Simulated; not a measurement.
## Ag3SI: complex band structure

How good a tunnel barrier is Ag3SI, and along which direction does it leak most?

Main program and level: unnamed code; PBE DFT, plane waves, PAW files, in the first sound run; inputs show where later runs differ.

## (1) The starting structure

Symmetry: R32, No. 155, trigonal system. Conventional cell: a = 7.132 Å, b = 7.132 Å, c = 8.505 Å, α = 90.00°, β = 90.00°, γ = 120.00°. Nearest to Ag lie 2 S at 2.56 Å and 3 I at 3.01 to 3.55 Å and 2 Ag at 3.04 Å. S has 6 Ag at 2.56 Å nearest. Nearest to I lie 9 Ag at 3.01 to 3.55 Å. Farther neighbours and most contacts between anions are not listed.

## (2) Band edges

The energy window and the wavevectors of the next steps follow from the band edges, so these are searched first, off the mesh as well.

input.yaml

```yaml
crystal:
  lattice:
    - [3.56580802, 2.0587202202, 2.8349759233]
    - [-3.56580802, 2.0587202202, 2.8349759233]
    - [0.0, -4.1174404405, 2.8349759233]
  atoms:
    - { symbol: Ag, position: [0.078034, 0.5, 0.921966] }
    - { symbol: Ag, position: [0.921966, 0.078034, 0.5] }
    - { symbol: Ag, position: [0.5, 0.921966, 0.078034] }
    - { symbol: S, position: [0.0, 0.0, 0.0] }
    - { symbol: I, position: [0.5, 0.5, 0.5] }
kpoints:
  mp_grid: { grid: [5, 5, 5] }
  band_path: { path: [VBM, CBM], npoints: 30 }
scf:
  occupations: { method: fixed }
hamiltonian:
  xc: pbe
output:
  eigenvalues: true
```

Started as:

```bash
dft run input.yaml --threads 2 --pin off --max-ram 4096MiB --backend cpu --events-out ev --progress --plain --runs-dir out
```

Planned after this: complex bands; decay over the two-dimensional zone; band edges at another level; complex bands at another level; A repeat with changed settings: kpoints.mp_grid.shift = [0.5, 0.5, 0.5]. Settings of the main run: plane (101), cutoff 420 eV, 5×5×5 k-mesh, gap between the searched band edges 0.3099 eV.

What does the calculation give for the band gap; least decay constant at mid-gap, normal to (101); least decay constant on a mesh, normal to (101); and least decay constant, PBEsol?

With PBE, the slowest decay at the wavevectors tried is κ = 0.0724 Å⁻¹, normal to (101). Through such a film the transmission near mid-gap falls as exp(−2κd), a factor of ten every 16 Å. A free electron under a barrier of half the gap would need a mass of 0.13 mₑ to decay at this rate. With PBEsol the gap goes from 0.310 to 0.207 eV and the decay constant, over the first 2 listed wavevectors, from 0.0724 to 0.0582 Å⁻¹.

| Item | Value |
| --- | --- |
| band gap | 0.310 eV |
| least decay constant at mid-gap, normal to (101) | 0.0724 Å⁻¹ |
| least decay constant on a mesh, normal to (101) | 0.0724 Å⁻¹ |
| least decay constant, PBEsol | 0.0582 Å⁻¹ |

A semilocal functional narrows gaps, while spin-orbit coupling, left out here, narrows them in compounds of heavy elements, so the error in κ can go either way.

Wall times in the study that this comes from, which may hold more runs than are used here (Ag3SI, 5 atoms, k-mesh 5×5×5, cutoff 420 eV), all on 2 threads of Intel Xeon 6975P-C (Granite Rapids), shared host:

| run | level | runs | wall time |
| --- | --- | --- | --- |
| SCF and bands | PBE | 1 | 43 s |
| SCF and transmission | PBE | 2 | 57 s to 1.9 min each |
| SCF and bands | PBEsol | 1 | 43 s |
| SCF and transmission | PBEsol | 1 | 42 s |
| SCF and transmission (altered settings) | PBE | 1 | 61 s |

[Logs are printed without paths, hosts, clocks, repeated set-up lines and the standing remarks that a program may print on its own settings, such as how far it seeks lower states.]

[Hosts, paths, dates, database ids (printed as entryN), source tags and the programs' standing remarks are cut or masked in the printed files.]
